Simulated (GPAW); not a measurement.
# CdS (Hawleyite, F-43m): the S K absorption edge, part 2 of 3

Aim: the dependence of the S K near-edge features of CdS (Hawleyite, F-43m) on volume.

GPAW 26.7.0; X-ray absorption from dipole matrix elements to empty bands, plane-wave PAW PBE.

So far. Step 2 (The field without a hole): The mesh shows a gap of 1.13 eV, so the hole is first treated in a charged cell, without the excited electron.

### 4. Spectrum with FCH, S atom 2

The holes are 5.8 Å apart. In GPAW the data set carries the hole's charge, so charge=0 means a charged cell and charge=-1 a neutral one. The excited electron is left out and a uniform background balances the charge. After the field has converged, empty bands are computed with the density fixed and the dipole matrix elements are summed.

The absorber has 4 Cd at 2.53 Å (tetrahedral, site symmetry -43m).

xas.py reads:

```python
import numpy as np
from ase import Atoms
from ase.parallel import parprint, paropen
from gpaw import GPAW, PW, FermiDirac, Mixer, MixerDif, setup_paths
from gpaw.test import gen
setup_paths.insert(0, '.')
gen('S', name='fch1s', xcname='PBE', corehole=(1, 0, 1), write_xml=True)
from gpaw.mpi import world
world.barrier()

atoms = Atoms('Cd4S4',
    cell=[[0, -5.833, 0],
     [-5.833, 0, 0],
     [0, 0, -5.833]],
    scaled_positions=[[0, 0, 0],
     [0.5, 0, 0.5],
     [0, 0.5, 0.5],
     [0.5, 0.5, 0],
     [0.25, 0.25, 0.25],
     [0.75, 0.25, 0.75],
     [0.25, 0.75, 0.75],
     [0.75, 0.75, 0.25]],
    pbc=True)
atoms.calc = calc = GPAW(legacy_gpaw=True, mode=PW(430), xc='PBE', setups={4: 'fch1s'},
    kpts={'size': (3, 3, 3), 'gamma': True}, occupations=FermiDirac(0.02),
    charge=0, mixer=Mixer(0.1, 5, 50), maxiter=150,
    convergence={'density': 0.0001}, txt='scf.txt')
energy = atoms.get_potential_energy() + calc.get_reference_energy()
ef = calc.get_fermi_level()
out = dict(energy=energy, fermi=ef, forces=atoms.get_forces().tolist())
parprint(f'all-electron energy {energy:.4f} eV, Fermi level {ef:.4f} eV')
ev = np.array([[calc.get_eigenvalues(k, s) for k in range(len(calc.get_ibz_k_points()))] for s in range(calc.get_number_of_spins())])
out['homo'], out['lumo'], out['counts'] = ev[ev < ef].max(), ev[ev > ef].min(), sorted(set((ev < ef).sum((0, 2)).tolist()))
out['filled'] = (ev[:, 0] < ef).sum(1).tolist()

from ase.units import Ha
from gpaw.xas import dipole_matrix_elements
nb = int(calc.get_number_of_electrons() / 2) + 121
top, nb = nb, nb + 8 + nb // 12
nscf = calc.fixed_density(kpts={'size': (4, 4, 4), 'gamma': True}, nbands=nb,
    convergence={'bands': top, 'eigenstates': 1e-5}, maxiter=60, txt='nscf.txt')
cell = atoms.cell.array
ops = [cell.T @ U.T @ np.linalg.inv(cell.T) for U in nscf.wfs.kd.symmetry.op_scc]
filled = [36]  # bands filled in the ground state, by spin
E = np.arange(-6, 34, 0.1)
fwhm = np.interp(E, [4, 25], [0.9, 3.5])
Y, X, zero, highest = 0, 0, 1e9, 1e9
for spin in range(nscf.get_number_of_spins()):
    wfs = nscf.wfs
    A = dipole_matrix_elements(wfs.setups[4])
    eps = np.zeros((wfs.kd.nibzkpts, nb))
    d = np.zeros((3, A.shape[1], wfs.kd.nibzkpts, nb), complex)
    for kpt in wfs.kpt_u:
        if kpt.s == spin and 4 in kpt.P_ani:
            eps[kpt.k] = kpt.eps_n * Ha
            d[:, :, kpt.k] = (kpt.weight * wfs.nspins / 2) ** 0.5 * np.inner(A, kpt.P_ani[4])
    world.sum(eps)
    world.sum(d)
    T = np.einsum('amkn,bmkn->abkn', d, d.conj()).real
    T = sum(np.einsum('ai,ijkn,bj->abkn', R, T, R) for R in ops) / len(ops)
    empty = np.ones_like(eps, bool) & (np.arange(nb) >= filled[spin])
    zero, highest = min(zero, eps[empty].min()), min(highest, eps[:, top - 1].min())
    lines = [(eps, T, empty)] if spin == 0 else lines + [(eps, T, empty)]
for eps, T, empty in lines:
    f = np.einsum('aakn->akn', T).reshape(3, -1)
    x = eps.ravel() - zero
    w = np.interp(x, E, fwhm) / 2.35482
    g = np.exp(-0.5 * ((E[:, None] - x) / w) ** 2) / (w * (2 * np.pi) ** 0.5)
    Y = Y + (f * empty.ravel()) @ g.T
    X = X + (f * ~empty.ravel()) @ g.T
out.update(E=E.round(2).tolist(), xas=Y.tolist(), xes=X.tolist(), zero=zero, valid=highest - zero, nk=len(eps), nb=nb)
for i in range(0, len(E), 10):
    parprint(f'{E[i]:7.2f}', *(f'{v:10.3e}' for v in Y[:, i]))
import json
with paropen('out.json', 'w') as f:
    json.dump(out, f)
```

On the command line:

```console
> OMP_NUM_THREADS=1 mpirun -n 2 gpaw python xas.py
```

Numbers of over 12 decimals in the logs are rounded to 6 here.

The program printed:

```text
Input parameters:
  convergence: {density: 0.0001}
  kpts: {gamma: True,
         size: (3, 3, 3)}
  maxiter: 150
  mixer: {backend: pulay,
          beta: 0.1,
          method: separate,
          nmaxold: 5,
          weight: 50}
  mode: {ecut: 430.0,
         name: pw}
  occupations: {fixmagmom: False,
                name: fermi-dirac,
                width: 0.02}
  setups: {4: fch1s}
  xc: PBE

Initialize ...

[... PAW data sets ...]

Reference energy: -649628.807107  # eV

Spin-paired calculation

[... convergence settings ...]
Symmetries present (total): 6
  [... symmetry matrices ...]

27 k-points: 3 x 3 x 3 Monkhorst-Pack grid
6 k-points in the irreducible part of the Brillouin zone
       k-points in crystal coordinates                weights
   0:     0.00000000    0.00000000    0.00000000          1/27
   1:     0.33333333    0.00000000   -0.33333333          6/27
   2:     0.33333333    0.00000000    0.00000000          6/27
   3:     0.33333333    0.33333333   -0.33333333          6/27
   4:     0.33333333    0.33333333    0.00000000          6/27
   5:     0.33333333    0.33333333    0.33333333          2/27

Wave functions: Plane wave expansion
  Cutoff energy: 430.000 eV
  Number of coefficients (min, max): 3959, 4032
  Pulay-stress correction: 0.000000 eV/Ang^3 (de/decut=0.000000)
  Using FFTW library
  Wavefunction extrapolation:
    Improved wavefunction reuse through dual PAW basis

Occupation numbers: Fermi-Dirac:
  width: 0.0200  # eV

Eigensolver
   Davidson(niter=2)

Densities:
  Coarse grid: 28*28*28 grid
  Fine grid: 56*56*56 grid
  Total Charge: 1.000000

Density mixing:
  Method: separate
  Backend: pulay
  Linear mixing parameter: 0.1
  old densities: 5
  Width of damping distribution: 1.1
  Damping of long wavelength oscillations: 50

[... Hamiltonian set-up ...]
Number of atoms: 8
Number of atomic orbitals: 52
Number of bands in calculation: 48
Number of valence electrons: 72
Bands to converge: occupied

... initialized

Initializing position-dependent things.

Density initialized from atomic densities
Creating initial wave functions:
  48 bands from LCAO basis set

                     Cd
            Cd
                S
             Cd
       S
                   Cd
         S
               S

Atomic positions and initial magnetic moments

Positions:
   0 Cd     0.000000    0.000000    0.000000    ( 0.0000,  0.0000,  0.0000)
   1 Cd     0.000000   -2.916500   -2.916500    ( 0.0000,  0.0000,  0.0000)
   2 Cd    -2.916500    0.000000   -2.916500    ( 0.0000,  0.0000,  0.0000)
   3 Cd    -2.916500   -2.916500    0.000000    ( 0.0000,  0.0000,  0.0000)
   4 S     -1.458250   -1.458250   -1.458250    ( 0.0000,  0.0000,  0.0000)
   5 S     -1.458250   -4.374750   -4.374750    ( 0.0000,  0.0000,  0.0000)
   6 S     -4.374750   -1.458250   -4.374750    ( 0.0000,  0.0000,  0.0000)
   7 S     -4.374750   -4.374750   -1.458250    ( 0.0000,  0.0000,  0.0000)

Unit cell:
           periodic     x           y           z      points  spacing
  1. axis:    yes    0.000000   -5.833000    0.000000    28     0.2083
  2. axis:    yes   -5.833000    0.000000    0.000000    28     0.2083
  3. axis:    yes    0.000000    0.000000   -5.833000    28     0.2083

  Lengths:   5.833000   5.833000   5.833000
  Angles:   90.000000  90.000000  90.000000

Effective grid spacing dv^(1/3) = 0.2083

iter:   1   -46.121375
iter:   2   -44.295568   -1.54  -1.11
iter:   3   -41.501163   -0.93  -1.18
iter:   4   -41.500875   -2.37  -1.49
iter:   5   -41.666660   -2.34  -1.48
iter:   6   -42.009274   -1.25  -1.44
iter:   7   -41.688290   -2.60  -1.80
iter:   8   -41.455869   -2.21  -1.96
iter:   9   -41.434206   -2.84  -2.37
iter:  10   -41.430639c  -2.79  -2.57
iter:  11   -41.427549c  -3.90  -2.86
iter:  12   -41.427571c  -4.73  -3.14
iter:  13   -41.427594c  -5.06  -3.21
iter:  14   -41.427558c  -5.94  -3.49
iter:  15   -41.427547c  -5.63  -3.65
iter:  16   -41.427544c  -6.57  -4.04c
iter:  17   -41.427544c  -6.97  -4.15c
iter:  18   -41.427544c  -7.85c -4.29c

Converged after 18 iterations.

Dipole moment: (0.289192, 0.289192, 0.289192) |e|*Ang

Energy contributions relative to reference atoms: (reference = -649628.807107)

Kinetic:        +59.064455
Potential:      -68.864741
External:        +0.000000
XC:             -32.041682
Entropy (-ST):   -0.000000
Local:           +0.414424
SIC:             +0.000000
--------------------------
Free energy:    -41.427544
Extrapolated:   -41.427544

Showing only first 2 kpts
 Kpt  Band  Eigenvalues  Occupancy
  0    34      3.34406    2.00000
  0    35      3.34406    2.00000
  0    36      4.48622    0.00000
  0    37      7.26796    0.00000

  1    34      2.50969    2.00000
  1    35      3.12107    2.00000
  1    36      6.55489    0.00000
[...]
Fermi level: 3.79865

Gap: 1.142 eV
Transition (v -> c):
  (s=0, k=0, n=35, [0.00, 0.00, 0.00]) -> (s=0, k=0, n=36, [0.00, 0.00, 0.00])
No difference between direct/indirect transitions

Forces in eV/Ang:
  0 Cd    0.65837    0.65837    0.65837
  1 Cd    0.65840   -0.65837   -0.65837
  2 Cd   -0.65837    0.65840   -0.65837
  3 Cd   -0.65837   -0.65837    0.65840
  4 S     0.00001    0.00001    0.00001
  5 S    -0.00006   -0.00004   -0.00004
  6 S    -0.00004   -0.00006   -0.00004
  7 S    -0.00004   -0.00004   -0.00006
Scalar-relativistic atomic PBE calculation for S (Sulfur, Z=16)
Core hole in 1s state (1s occupation: 1.0)
450 radial gridpoints.
|------------------------------------------------|
|------------------------------------------------|
[... the atom generator's iteration count ...]

Energy contributions:
-------------------------
Kinetic:     +308.185547
XC:           -20.950884
Potential:   -594.586668
-------------------------
Total:       -307.352006

state      eigenvalue         ekin         rmax
-----------------------------------------------
1s^1.0 :   -94.934283   126.064227        0.062
2s^2.0 :    -9.388817    20.721762        0.372
2p^6.0 :    -7.534702    20.423216        0.303
3s^2.0 :    -1.143740     3.483173        1.293
3p^4.0 :    -0.718992     2.793039        1.390
-----------------------------------------------
(units: Bohr and Hartree)

Generating PAW setup
Kinetic energy of the core from tauc = 290.824512
Cutoffs:
rc(s)=1.840
rc(p)=1.850
rc(d)=1.700
rc(vbar)=1.720
rc(comp)=1.430
rc(nct)=1.850

Kinetic energy of the core states: 290.047046
Charge: 1.0
Core electrons: 9.0
Valence electrons: 6.0
Pseudo-core charge: 0.024184
Shape function alpha=4.890
Pseudo-electron charge 6.375793
state    eigenvalue         norm
--------------------------------
3s(2) :    -1.143740     1.241181
*s    :    -0.143740
3p(4) :    -0.718992     0.967312
*p    :     0.281008
*d    :     0.000000
--------------------------------

Diagonalizing with gridspacing h=0.050

state   all-electron     PAW
-------------------------------
3s:      -1.143740    -1.144551
3p:      -0.718992    -0.719674
*d:                   -0.150764
*f:                   -0.016520
-------------------------------
all-electron energy -649670.2347 eV, Fermi level 3.7987 eV
[...]
31.00  2.473e-06  2.473e-06  2.473e-06
  32.00  2.440e-06  2.440e-06  2.440e-06
  33.00  2.363e-06  2.363e-06  2.363e-06
```

Run time: 2.3 min. Hardware: 2 MPI ranks of Arm Neoverse V1, shared host; peak memory 0.36 GiB.

The S K spectrum, S atom 2, full core hole (charged cell) (energy from the lowest empty level; intensity scaled to a mean of 1 over the first 20 eV):

```csv
E (eV),intensity
-2.0,0.00
-1.5,0.00
-1.0,0.00
-0.5,0.00
0.0,0.00
0.5,0.05
1.0,0.20
1.5,0.40
2.0,0.79
2.5,1.41
3.0,1.95
3.5,2.29
4.0,1.76
4.5,1.41
5.0,1.28
5.5,1.34
6.0,1.54
6.5,1.45
7.0,1.45
7.5,1.54
8.0,1.22
8.5,0.80
9.0,0.64
9.5,0.58
10.0,0.49
10.5,0.41
11.0,0.43
11.5,0.54
12.0,0.70
12.5,0.90
13.0,1.11
13.5,1.29
14.0,1.39
14.5,1.41
15.0,1.35
15.5,1.23
16.0,1.06
16.5,0.90
17.0,0.78
17.5,0.70
18.0,0.66
18.5,0.66
19.0,0.67
19.5,0.71
20.0,0.76
20.5,0.80
21.0,0.83
21.5,0.85
22.0,0.87
22.5,0.92
23.0,0.99
23.5,1.08
24.0,1.17
24.5,1.24
25.0,1.29
25.5,1.30
26.0,1.29
26.5,1.27
27.0,1.23
27.5,1.18
28.0,1.12
28.5,1.08
29.0,1.05
29.5,1.05
30.0,1.06
30.5,1.07
31.0,1.08
31.5,1.08
32.0,1.07
```

Main maxima below 24 eV (height): 3.4 eV (2.30), 6.1 eV (1.55), 7.4 eV (1.55) and 14.4 eV (1.41). A K edge sees empty p states on the absorber.

The hole costs E(hole) − E(ground) = 2477.78 eV, and the lowest empty level of the hole cell on the spectrum's mesh lies at 4.49 eV, which puts the zero at 2482.26 eV. One term is added: -16.94 eV, since the hole is spin-paired here and a spin-polarised one costs that much less in the free atom (computed apart). The photon energy is then 2465.32 eV. The functional and the charged cell's background leave an error of a few eV in such absolute values.

### 5. Supercell without a hole, the energy reference

The cell changes for the next run, so it gets a reference energy of its own.

The cell differs from the one that the last finished run ended in (a 5.833 → 5.652 Å, b 5.833 → 5.652 Å, c 5.833 → 5.652 Å).

scf.py reads:

```python
import numpy as np
from ase import Atoms
from ase.parallel import parprint, paropen
from gpaw import GPAW, PW, FermiDirac, Mixer, MixerDif, setup_paths
from gpaw.test import gen
setup_paths.insert(0, '.')
gen('S', name='nch1s', xcname='PBE', corehole=(1, 0, 0), write_xml=True)
from gpaw.mpi import world
world.barrier()

atoms = Atoms('Cd4S4',
    cell=[[0, -5.65248095, 0],
     [-5.65248095, 0, 0],
     [0, 0, -5.65248095]],
    scaled_positions=[[0, 0, 0],
     [0.5, 0, 0.5],
     [0, 0.5, 0.5],
     [0.5, 0.5, 0],
     [0.25, 0.25, 0.25],
     [0.75, 0.25, 0.75],
     [0.25, 0.75, 0.75],
     [0.75, 0.75, 0.25]],
    pbc=True)
atoms.calc = calc = GPAW(legacy_gpaw=True, mode=PW(430), xc='PBE', setups={4: 'nch1s'},
    kpts={'size': (3, 3, 3), 'gamma': True}, occupations=FermiDirac(0.02),
    charge=0, mixer=Mixer(0.1, 5, 50), maxiter=150,
    convergence={'density': 0.0001}, txt='scf.txt')
energy = atoms.get_potential_energy() + calc.get_reference_energy()
ef = calc.get_fermi_level()
out = dict(energy=energy, fermi=ef, forces=atoms.get_forces().tolist())
parprint(f'all-electron energy {energy:.4f} eV, Fermi level {ef:.4f} eV')
ev = np.array([[calc.get_eigenvalues(k, s) for k in range(len(calc.get_ibz_k_points()))] for s in range(calc.get_number_of_spins())])
out['homo'], out['lumo'], out['counts'] = ev[ev < ef].max(), ev[ev > ef].min(), sorted(set((ev < ef).sum((0, 2)).tolist()))
out['filled'] = (ev[:, 0] < ef).sum(1).tolist()
import json
with paropen('out.json', 'w') as f:
    json.dump(out, f)
```

On the command line:

```console
> OMP_NUM_THREADS=1 mpirun -n 2 gpaw python scf.py
```

The program printed:

```text
Input parameters:
  convergence: {density: 0.0001}
  kpts: {gamma: True,
         size: (3, 3, 3)}
  maxiter: 150
  mixer: {backend: pulay,
          beta: 0.1,
          method: separate,
          nmaxold: 5,
          weight: 50}
  mode: {ecut: 430.0,
         name: pw}
  occupations: {fixmagmom: False,
                name: fermi-dirac,
                width: 0.02}
  setups: {4: nch1s}
  xc: PBE

Initialize ...

[...]
3s(2) :    -0.634076     1.192540
*s    :     0.365924
3p(4) :    -0.257545     0.999977
*p    :     0.742455
*d    :     0.000000
--------------------------------

Diagonalizing with gridspacing h=0.050

state   all-electron     PAW
-------------------------------
3s:      -0.634076    -0.634693
3p:      -0.257545    -0.257957
*d:                    0.042231
*f:                    0.074234
-------------------------------
all-electron energy -652147.3280 eV, Fermi level 5.2097 eV
[key lines of the parts left out:]
Converged after 13 iterations.
Dipole moment: (-0.000031, -0.000031, -0.000031) |e|*Ang
Free energy:    -24.374760
Fermi level: 5.20969
```

It took 15 s on 2 MPI ranks; peak memory 0.22 GiB; 30 s of CPU time.

Reference energy: -652147.328 eV with the cores included.

### 6. Spectrum with FCH, S atom 2

Shorter bonds are expected to push antibonding states and scattering resonances up, and longer ones down; the cell is scaled to test that.

Changed against the first core-hole run: volume scale from 1 to 0.91.

xas.py: that of step 4 with these lines changed.

```diff
@@ -11,5 +11,5 @@
 atoms = Atoms('Cd4S4',
-    cell=[[0, -5.833, 0],
-     [-5.833, 0, 0],
-     [0, 0, -5.833]],
+    cell=[[0, -5.65248095, 0],
+     [-5.65248095, 0, 0],
+     [0, 0, -5.65248095]],
     scaled_positions=[[0, 0, 0],
@@ -37,3 +37,3 @@
 from gpaw.xas import dipole_matrix_elements
-nb = int(calc.get_number_of_electrons() / 2) + 121
+nb = int(calc.get_number_of_electrons() / 2) + 110
 top, nb = nb, nb + 8 + nb // 12
```

On the command line:

```console
> OMP_NUM_THREADS=1 mpirun -n 2 gpaw python xas.py
```

The program printed:

```text
Input parameters:
  convergence: {density: 0.0001}
  kpts: {gamma: True,
         size: (3, 3, 3)}
  maxiter: 150
  mixer: {backend: pulay,
          beta: 0.1,
          method: separate,
          nmaxold: 5,
          weight: 50}
  mode: {ecut: 430.0,
         name: pw}
  occupations: {fixmagmom: False,
                name: fermi-dirac,
                width: 0.02}
  setups: {4: fch1s}
  xc: PBE

Initialize ...

[...]
*p    :     0.281008
*d    :     0.000000
--------------------------------

Diagonalizing with gridspacing h=0.050

state   all-electron     PAW
-------------------------------
3s:      -1.143740    -1.144551
3p:      -0.718992    -0.719674
*d:                   -0.150764
*f:                   -0.016520
-------------------------------
all-electron energy -649670.4012 eV, Fermi level 4.9049 eV
[...]
32.00  2.492e-06  2.492e-06  2.492e-06
  33.00  2.460e-06  2.460e-06  2.460e-06
[key lines of the parts left out:]
Converged after 19 iterations.
Dipole moment: (0.274554, 0.274554, 0.274554) |e|*Ang
Free energy:    -41.594069
Fermi level: 4.90486
```

Elapsed: 2 min, on 2 MPI ranks; peak memory 0.34 GiB; 4.1 min of CPU time.

```csv
E (eV),first run,this run
-2.0,0.00,0.00
-1.0,0.00,0.00
0.0,0.00,0.00
1.0,0.20,0.19
2.0,0.79,0.67
3.0,1.95,1.77
4.0,1.76,2.08
5.0,1.28,1.27
6.0,1.54,1.59
7.0,1.45,1.45
8.0,1.22,1.20
9.0,0.64,0.62
10.0,0.49,0.55
11.0,0.43,0.49
12.0,0.70,0.66
13.0,1.11,0.99
14.0,1.39,1.26
15.0,1.35,1.33
16.0,1.06,1.20
17.0,0.78,0.91
18.0,0.66,0.69
19.0,0.67,0.63
20.0,0.76,0.67
21.0,0.83,0.74
22.0,0.87,0.78
23.0,0.99,0.81
24.0,1.17,0.93
25.0,1.29,1.13
26.0,1.29,1.27
27.0,1.23,1.31
28.0,1.12,1.27
29.0,1.05,1.17
30.0,1.06,1.06
31.0,1.08,1.04
32.0,1.07,1.06
```

Against the first run the r.m.s. difference is 11 %. The highest intensity below 16 eV goes from 3.4 eV (2.30) to 3.8 eV (2.13).

The photon energy of the zero moves by +0.38 eV.

### 7. Reference energy of the supercell

The cell changes for the next run, so it gets a reference energy of its own.

The cell differs from the one that the last finished run ended in (a 5.652 → 5.714 Å, b 5.652 → 5.714 Å, c 5.652 → 5.714 Å).

scf.py: that of step 5 with these lines changed.

```diff
@@ -11,5 +11,5 @@
 atoms = Atoms('Cd4S4',
-    cell=[[0, -5.65248095, 0],
-     [-5.65248095, 0, 0],
-     [0, 0, -5.65248095]],
+    cell=[[0, -5.71392577, 0],
+     [-5.71392577, 0, 0],
+     [0, 0, -5.71392577]],
     scaled_positions=[[0, 0, 0],
```

On the command line:

```console
> OMP_NUM_THREADS=1 mpirun -n 2 gpaw python scf.py
```

The program printed:

```text
Input parameters:
  convergence: {density: 0.0001}
  kpts: {gamma: True,
         size: (3, 3, 3)}
  maxiter: 150
  mixer: {backend: pulay,
          beta: 0.1,
          method: separate,
          nmaxold: 5,
          weight: 50}
  mode: {ecut: 430.0,
         name: pw}
  occupations: {fixmagmom: False,
                name: fermi-dirac,
                width: 0.02}
  setups: {4: nch1s}
  xc: PBE

Initialize ...

[...]
3s(2) :    -0.634076     1.192540
*s    :     0.365924
3p(4) :    -0.257545     0.999977
*p    :     0.742455
*d    :     0.000000
--------------------------------

Diagonalizing with gridspacing h=0.050

state   all-electron     PAW
-------------------------------
3s:      -0.634076    -0.634693
3p:      -0.257545    -0.257957
*d:                    0.042231
*f:                    0.074234
-------------------------------
all-electron energy -652147.6457 eV, Fermi level 4.7937 eV
[key lines of the parts left out:]
Converged after 12 iterations.
Dipole moment: (-0.000030, -0.000030, -0.000030) |e|*Ang
Free energy:    -24.692444
Fermi level: 4.79371
```

Wall time 14 s (2 MPI ranks); peak memory 0.22 GiB; 29 s of CPU time.

Reference energy: -652147.646 eV with the cores included.

(Continued in part 3 of 3.)

[Banner, clock and machine lines of the logs are left out without a mark of their own.]

[Logs are printed without paths, hosts, clocks, repeated set-up lines and the standing remarks that a program may print on its own settings, such as how far it seeks lower states.]

[Hosts, paths, dates, database ids (printed as entryN), source tags and the programs' standing remarks are cut or masked in the printed files.]

[Lists of maxima count a maximum above −3 eV only where it reaches 4 % of the highest in the window and stands out from its surroundings by 2 % of it (1.5 % where it reaches 55 %); shoulders and weaker maxima are passed over, and of the rest the first, up to two pre-edge ones and the few strongest are named.]
